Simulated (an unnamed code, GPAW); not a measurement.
# How LiTaO2 (model structure) absorbs and reflects light

Aim: the dielectric function of LiTaO2 (model structure), and the optical constants that follow from it. The structure is a model built here, which may or may not match a known phase. It was built so: All S replaced by O and V replaced by Ta in the P-3m1 structure of LiVS2. The cell is first relaxed with the unnamed code.

Method: DFT, revPBE, plane-wave PAW (GPAW data sets), scalar-relativistic, RPA, optical limit, in GPAW 26.7.0.

Most raw output is cut from this account.

### Step 1. The structure

The structure is trigonal, space group P-3m1 (No. 164). The conventional cell has a = 3.002 Å, b = 3.002 Å, c = 5.452 Å, α = 90.00°, β = 90.00°, γ = 120.00°. Nearest to Ta lie 6 O at 2.16 Å. Nearest to O lie 3 Ta at 2.16 Å and 3 Li at 2.26 Å. Li has 6 O at 2.26 Å nearest. All S replaced by O and V replaced by Ta in the P-3m1 structure of LiVS2. Farther neighbours and most contacts between anions are not listed.

As a file:

```cif
data_structure
_symmetry_space_group_name_H-M 'P 1'
_symmetry_Int_Tables_number 1
_cell_length_a 3.0023
_cell_length_b 3.0023
_cell_length_c 5.4518
_cell_angle_alpha 90.000
_cell_angle_beta 90.000
_cell_angle_gamma 120.000
_cell_volume 42.56
loop_
_atom_site_label
_atom_site_type_symbol
_atom_site_fract_x
_atom_site_fract_y
_atom_site_fract_z
_atom_site_occupancy
Ta1 Ta 0.00000 0.00000 0.00000 1
O2 O 0.66667 0.33333 0.76500 1
O3 O 0.33333 0.66667 0.23500 1
Li4 Li 0.00000 0.00000 0.50000 1
```

### Step 2. Relaxation

Spectra hang on bond lengths, so the cell is first brought to its minimum.

This step: DFT, revPBE, plane-wave PAW, default files, scalar-relativistic, relaxation (unnamed code).

Input file input.yaml:

```yaml
crystal:
  lattice:
    - [3.00233978, 0.0, 0.0]
    - [-1.50116989, 2.60010252, 0.0]
    - [0.0, 0.0, 5.45178291]
  atoms:
    - { symbol: Ta, position: [0.0, 0.0, 0.0] }
    - { symbol: O, position: [0.66666667, 0.33333333, 0.765] }
    - { symbol: O, position: [0.33333333, 0.66666667, 0.235] }
    - { symbol: Li, position: [0.0, 0.0, 0.5] }
kpoints:
  mp_grid: { grid: [9, 9, 4] }
scf:
  occupations: { method: fermi_dirac, width: 0.05 }
hamiltonian:
  xc: revpbe
output:
  forces: true
  stress: true
relax:
  f_tol: 0.02
  max_steps: 50
  cell: {}
```

Command:

```sh
$ dft run input.yaml --threads 1 --pin off --max-ram 4096MiB --backend cpu --events-out ev --progress --plain --runs-dir out
```

Wall time 11 s (1 thread of Arm Neoverse V2, shared host); peak memory 0.34 GiB.

The steps of the relaxation:

| step | energy less that of the first step (eV) | largest force component (eV/Å) | pressure (GPa) | volume (Å³) |
| --- | --- | --- | --- | --- |
| 1 | 0.0000 | 1.5647 | -0.70 | 42.56 |
| 2 | -0.3833 | 0.0287 | -1.43 | 40.72 |
| 3 | -0.3934 | 0.0244 | -0.29 | 40.27 |
| 4 | -0.3941 | 0.0107 | 0.12 | 40.15 |
| 5 | -0.3940 | 0.0023 | 0.02 | 40.19 |
| 6* | -0.3910 | 0.0027 | -0.18 | 40.19 |
| 7 | -0.3912 | 0.0021 | 0.02 | 40.15 |
| 8* | -0.3910 | 0.0022 | 0.02 | 40.15 |

Relaxation steps marked * repeat the geometry before them on a plane-wave basis chosen anew for their cell, so energy and pressure can jump there.

Forces are held to the 12 operations that the run works with; a distortion that breaks them can't arise in this run.

| conventional cell, symmetrised | before | after | change |
| --- | --- | --- | --- |
| a (Å) | 3.002 | 2.869 | -4.4 % |
| b (Å) | 3.002 | 2.869 | -4.4 % |
| c (Å) | 5.452 | 5.632 | +3.3 % |
| volume (Å³/atom) | 10.64 | 10.04 | -5.7 % |

The atoms that moved most (Å, as changes of fractional coordinates times the final cell):

| atom | dx | dy | dz | length |
| --- | --- | --- | --- | --- |
| O3 | 0.000 | 0.000 | 0.106 | 0.106 |
| O2 | 0.000 | 0.000 | -0.106 | 0.106 |

Final coordinates:

```xyz
4
Lattice="2.8691 0.0000 0.0000 -1.4345 2.4847 0.0000 0.0000 0.0000 5.6318" Properties=species:S:1:pos:R:3 pbc="T T T"
Ta    0.0000    0.0000    0.0000
O     1.4345    0.8282    4.2027
O     0.0000    1.6565    1.4291
Li    0.0000    0.0000    2.8159
```

The relaxation ends with a largest force component of 0.0022 eV/Å and a pressure of 0.02 GPa.

### Step 3. Ground state

First the ground state: is it a metal or has it a gap?

This step: DFT, revPBE, plane-wave PAW (GPAW data sets), scalar-relativistic, ground state (GPAW 26.7.0).

Input file gs.py:

```python
from ase import Atoms
from ase.dft.bandgap import bandgap
from gpaw import GPAW, PW, FermiDirac

atoms = Atoms(['Ta', 'O', 'O', 'Li'],
              cell=[[2.86908956, 0.00000000, 0.00000000],
                    [-1.43454478, 2.48470444, 0.00000000],
                    [0.00000000, 0.00000000, 5.63178761]],
              scaled_positions=[[1.00000000, 0.00000000, 0.00000000],
                                [0.66666667, 0.33333333, 0.74624229],
                                [0.33333333, 0.66666667, 0.25375771],
                                [1.00000000, 0.00000000, 0.50000000]],
              pbc=[True, True, True])
atoms.calc = GPAW(mode=PW(500), xc='revPBE', kpts={'size': (9, 9, 4), 'gamma': True},
                  occupations=FermiDirac(0.05), maxiter=150, txt='gs.txt')
print('energy (eV)', atoms.get_potential_energy())
print('Fermi level (eV)', atoms.calc.get_fermi_level())
print('valence electrons', atoms.calc.get_number_of_electrons())
print('gap (eV)', bandgap(atoms.calc, output=None)[0])
print('direct gap (eV)', bandgap(atoms.calc, direct=True, output=None)[0])
atoms.calc.write('gs.gpw')
```

Command:

```sh
$ OMP_NUM_THREADS=1 python gs.py
```

Read-outs, printed or worked out from the files:

```
energy       : -28.46 eV
Fermi energy : 9.183 eV
electrons    : 26
```

There are states at the Fermi level within the smearing, so the occupations stay smeared and the carriers get a Drude term.

### Step 4. Bands for the response

At the fixed density, many empty bands are solved on the mesh of the response, since the spectrum sums over them.

This step: DFT, revPBE, plane-wave PAW (GPAW data sets), scalar-relativistic, bands at fixed density (GPAW 26.7.0).

Input file nscf.py:

```python
from ase.dft.bandgap import bandgap
from gpaw import GPAW, FermiDirac

calc = GPAW('gs.gpw').fixed_density(kpts={'size': (18, 18, 6), 'gamma': True}, nbands=41, convergence={'bands': 35},
                                    occupations=FermiDirac(0.05), txt='nscf.txt')
print('gap (eV)', bandgap(calc, output=None)[0])
print('direct gap (eV)', bandgap(calc, direct=True, output=None)[0])
print('top band over the Fermi level (eV)', min(calc.get_eigenvalues(kpt=k)[34] for k in range(len(calc.get_ibz_k_points()))) - calc.get_fermi_level())
calc.write('full.gpw', mode='all')
```

Command:

```sh
$ OMP_NUM_THREADS=1 python nscf.py
```

### Step 5. Dielectric function, RPA

Transitions between filled and empty bands, summed over the zone, give the optical response, so mesh, band count and broadening shape it.

The induced potential is part of this response.

This step: DFT, revPBE, plane-wave PAW (GPAW data sets), scalar-relativistic, RPA, optical limit (GPAW 26.7.0).

Input file df.py:

```python
from gpaw.response.df import DielectricFunction

df = DielectricFunction('full.gpw', frequencies={'type': 'nonlinear', 'domega0': 0.03, 'omega2': 8},
                        ecut=80,
                        eta=0.1,
                        nbands=35,
                        rate=0.1,
                        txt='df.txt')
for direction in ['x', 'z']:
    df.get_dielectric_function(xc='RPA', direction=direction, filename=f'df_{direction}.csv')
```

Command:

```sh
$ OMP_NUM_THREADS=1 python df.py
```

Some rows of df_x.csv (energy; Re and Im without local fields; Re and Im with them):

```text
0.000000, 1585.604607, 0.000000, 1585.488717, 0.000000
0.555532, -19.590817, 74.166250, -19.669222, 74.153232
1.143969, -25.372068, 23.689408, -25.479449, 23.712124
1.768324, -9.711461, 4.609947, -9.833402, 4.618120
2.431988, -3.186623, 1.582491, -3.315293, 1.586665
3.138794, 0.373332, 0.855029, 0.223381, 0.856467
3.893091, 1.740555, 2.460536, 1.656823, 2.416087
4.699832, 2.585118, 1.307058, 2.449004, 1.300298
5.564682, 4.013147, 1.358158, 3.846438, 1.337118
6.494155, 4.979986, 3.495117, 4.813092, 3.438678
7.495775, 4.248424, 5.666153, 4.068937, 5.488092
8.578281, 1.411482, 6.441282, 1.366878, 6.273520
9.751884, -1.356152, 5.568029, -1.264479, 5.472887
11.028587, -0.986721, 1.782613, -1.064755, 1.771805
12.422601, -0.000434, 1.216638, -0.144204, 1.156541
13.950874, 0.776239, 1.273190, 0.633680, 1.129440
15.633783, 0.747129, 1.634098, 0.683757, 1.429060
17.496047, 0.453814, 1.516477, 0.460107, 1.330780
19.567954, 0.222673, 1.648067, 0.448610, 1.396144
```

The Im ε has structure finer than the step of the table below, so its rows give means over 1 eV, whole bins alone (the curve runs from 0.305 to 19.9 eV). Peaks (eV: height): E ∥ z 10.4: 4.58, 12.1: 6.28.

Sum at mesh points, not converged in k. Im ε against photon energy; means over each step:

| photon energy (eV) | E ∥ x | E ∥ z |
| --- | --- | --- |
| 1 | 38.7 | 2.05 |
| 2 | 3.87 | 0.350 |
| 3 | 1.12 | 0.159 |
| 4 | 1.84 | 0.836 |
| 5 | 1.40 | 1.02 |
| 6 | 2.21 | 0.965 |
| 7 | 4.40 | 0.954 |
| 8 | 6.11 | 1.58 |
| 9 | 5.84 | 2.91 |
| 10 | 4.33 | 3.90 |
| 11 | 1.89 | 4.05 |
| 12 | 1.46 | 4.73 |
| 13 | 1.09 | 2.69 |
| 14 | 1.21 | 2.37 |
| 15 | 1.43 | 1.62 |
| 16 | 1.54 | 1.83 |
| 17 | 1.35 | 1.85 |
| 18 | 1.28 | 1.75 |
| 19 | 1.35 | 1.60 |

Values under 1 per cm are given as 1; sum at mesh points, not converged in k. Absorption coefficient against photon energy:

| photon energy (eV) | E ∥ x (1/cm) | E ∥ z (1/cm) |
| --- | --- | --- |
| 1 | 6.1e5 | 62503 |
| 2 | 5.7e5 | 19622 |
| 3 | 2.5e5 | 10779 |
| 4 | 2.8e5 | 98384 |
| 5 | 2.0e5 | 1.6e5 |
| 6 | 2.6e5 | 1.4e5 |
| 7 | 6.3e5 | 1.5e5 |
| 8 | 1.2e6 | 2.8e5 |
| 9 | 1.5e6 | 5.9e5 |
| 10 | 1.9e6 | 9.1e5 |
| 11 | 1.4e6 | 1.3e6 |
| 12 | 1.3e6 | 1.6e6 |
| 13 | 8.6e5 | 1.5e6 |
| 14 | 8.0e5 | 1.6e6 |
| 15 | 1.1e6 | 1.2e6 |
| 16 | 1.2e6 | 1.4e6 |
| 17 | 1.2e6 | 1.5e6 |
| 18 | 1.2e6 | 1.5e6 |
| 19 | 1.3e6 | 1.8e6 |

Sum at mesh points, not converged in k. The Im ε, E ∥ x by photon energy; read off at these points:

| photon energy (eV) | without local fields | with local fields |
| --- | --- | --- |
| 0.50 | 78.6 | 78.6 |
| 1.00 | 33.8 | 33.8 |
| 1.50 | 7.84 | 7.86 |
| 2.00 | 4.03 | 4.04 |
| 2.50 | 1.63 | 1.64 |
| 3.00 | 0.923 | 0.927 |
| 3.50 | 0.912 | 0.895 |
| 4.00 | 1.92 | 1.90 |
| 4.50 | 1.76 | 1.75 |
| 5.00 | 1.40 | 1.38 |
| 5.50 | 1.34 | 1.32 |
| 6.00 | 1.94 | 1.89 |
| 6.50 | 3.51 | 3.45 |
| 7.00 | 4.57 | 4.46 |
| 7.50 | 5.68 | 5.50 |
| 8.00 | 6.52 | 6.31 |
| 8.09 | 6.96 | 6.75 |
| 8.50 | 6.36 | 6.19 |
| 9.00 | 5.84 | 5.69 |
| 9.50 | 5.58 | 5.43 |
| 10.00 | 4.29 | 4.30 |
| 10.50 | 2.57 | 2.58 |
| 11.00 | 1.80 | 1.79 |
| 11.50 | 1.52 | 1.50 |
| 12.00 | 1.65 | 1.61 |
| 12.50 | 1.22 | 1.16 |
| 13.00 | 1.09 | 1.01 |
| 13.50 | 1.23 | 1.09 |
| 14.00 | 1.29 | 1.14 |
| 14.50 | 1.50 | 1.33 |
| 15.00 | 1.76 | 1.54 |
| 15.50 | 1.69 | 1.48 |
| 16.00 | 1.84 | 1.62 |
| 16.50 | 1.57 | 1.40 |
| 17.00 | 1.51 | 1.33 |
| 17.50 | 1.51 | 1.33 |
| 18.00 | 1.51 | 1.29 |
| 18.50 | 1.63 | 1.38 |
| 19.00 | 1.60 | 1.33 |
| 19.50 | 1.66 | 1.39 |

The loss function −Im 1/ε at q → 0 has structure finer than the step of the table below, so its rows give means over 1 eV, whole bins alone (the curve runs from 0.305 to 19.9 eV). Peaks (eV: height): E ∥ x 3.1: 1.14, 4.0: 0.310, 13.0: 0.958, 17.1: 0.702; E ∥ z 1.0: 0.256, 15.1: 0.616.

Sum at mesh points, not converged in k. The loss function −Im 1/ε at q → 0 by energy loss; means over each step:

| energy loss (eV) | E ∥ x | E ∥ z |
| --- | --- | --- |
| 1 | 0.0172 | 0.193 |
| 2 | 0.0615 | 0.0437 |
| 3 | 0.532 | 0.0129 |
| 4 | 0.229 | 0.0505 |
| 5 | 0.139 | 0.0748 |
| 6 | 0.0786 | 0.0701 |
| 7 | 0.104 | 0.0585 |
| 8 | 0.134 | 0.0688 |
| 9 | 0.169 | 0.102 |
| 10 | 0.197 | 0.133 |
| 11 | 0.411 | 0.191 |
| 12 | 0.662 | 0.184 |
| 13 | 0.865 | 0.373 |
| 14 | 0.638 | 0.422 |
| 15 | 0.552 | 0.577 |
| 16 | 0.562 | 0.486 |
| 17 | 0.658 | 0.493 |
| 18 | 0.656 | 0.549 |
| 19 | 0.644 | 0.628 |

The reflectivity at normal incidence has structure finer than the step of the table below, so its rows give means over 1 eV, whole bins alone (the curve runs from 0.305 to 19.9 eV). Peaks (eV: height): E ∥ x 1.5: 83.1, 10.4: 45.3; E ∥ z 10.4: 22.4, 12.4: 34.0, 14.1: 23.5, 16.1: 15.1, 17.5: 16.4, 19.4: 22.6.

Sum at mesh points, not converged in k. Reflectivity at normal incidence against photon energy; means over each step:

| photon energy (eV) | E ∥ x (%) | E ∥ z (%) |
| --- | --- | --- |
| 1 | 78.3 | 11.0 |
| 2 | 75.1 | 6.99 |
| 3 | 29.5 | 9.36 |
| 4 | 9.85 | 11.8 |
| 5 | 9.52 | 10.5 |
| 6 | 16.4 | 10.5 |
| 7 | 22.5 | 11.6 |
| 8 | 28.1 | 14.5 |
| 9 | 32.1 | 17.8 |
| 10 | 40.9 | 20.1 |
| 11 | 37.0 | 20.7 |
| 12 | 24.3 | 26.7 |
| 13 | 13.4 | 24.0 |
| 14 | 8.17 | 20.0 |
| 15 | 9.33 | 14.1 |
| 16 | 11.2 | 13.0 |
| 17 | 10.9 | 13.8 |
| 18 | 9.61 | 14.9 |
| 19 | 10.5 | 20.3 |

At chosen wavelengths:

| wavelength (nm) | n x | k x | R (%) x | 1/α x | n z | k z | R (%) z | 1/α z |
| --- | --- | --- | --- | --- | --- | --- | --- | --- |
| 1064 | 2.09 | 5.400 | 78.4 | 16 nm | 1.58 | 0.456 | 7.9 | 186 nm |
| 800 | 0.85 | 4.022 | 82.7 | 16 nm | 1.59 | 0.205 | 5.8 | 311 nm |
| 405 | 0.62 | 0.716 | 20.9 | 45 nm | 1.89 | 0.037 | 9.5 | 874 nm |
| 365 | 1.20 | 0.347 | 3.3 | 84 nm | 1.96 | 0.042 | 10.5 | 698 nm |
| 308 | 1.44 | 0.626 | 9.2 | 39 nm | 2.03 | 0.246 | 12.1 | 100 nm |
| 248 | 1.75 | 0.395 | 9.3 | 50 nm | 1.90 | 0.325 | 10.8 | 61 nm |
| 193 | 2.31 | 0.730 | 19.6 | 21 nm | 1.93 | 0.261 | 10.7 | 59 nm |

In reflection the computed colour is faintly yellow-green: x = 0.333, y = 0.365, luminous reflectivity 40 %.

### Step 6. Results

What this shows: At this level (revPBE, RPA) LiTaO2 is a metal. The mesh is too coarse to trust the carriers' weight, the reflectivity or the colour to better than tens of per cent. The cell shrank by 5.7 % in volume. In reflection the computed colour is faintly yellow-green: x = 0.333, y = 0.365, luminous reflectivity 40 %. The carriers' damping of 0.1 eV is typed, not computed; it shapes the response at the lowest energies. The run has no spin polarisation; magnetic order or correlation, untested here, could change the spectrum. Spin-orbit coupling is left out although heavy atoms are present. In this version of GPAW the matrix elements of the optical limit are incomplete, which can lower ε − 1 by up to a tenth where first-row anions or d states rule, and shift it by more in d metals. GPAW's carrier term has the form −ωp²/(ω + i·rate)², which damps like twice the rate and fails at low energy, so the curves leave the lowest energies out. The sum runs over mesh points 0.19 Å⁻¹ apart with no interpolation, so peaks are partly noise of the mesh, and the Drude plasma energy, a sum over the Fermi surface, isn't converged.

[Machine, clock and banner lines and Python warnings are left out of the logs.]

[Logs are printed without paths, hosts, clocks, repeated set-up lines and the standing remarks that a program may print on its own settings, such as how far it seeks lower states.]

[Hosts, paths, dates, database ids (printed as entryN), source tags and the programs' standing remarks are cut or masked in the printed files.]
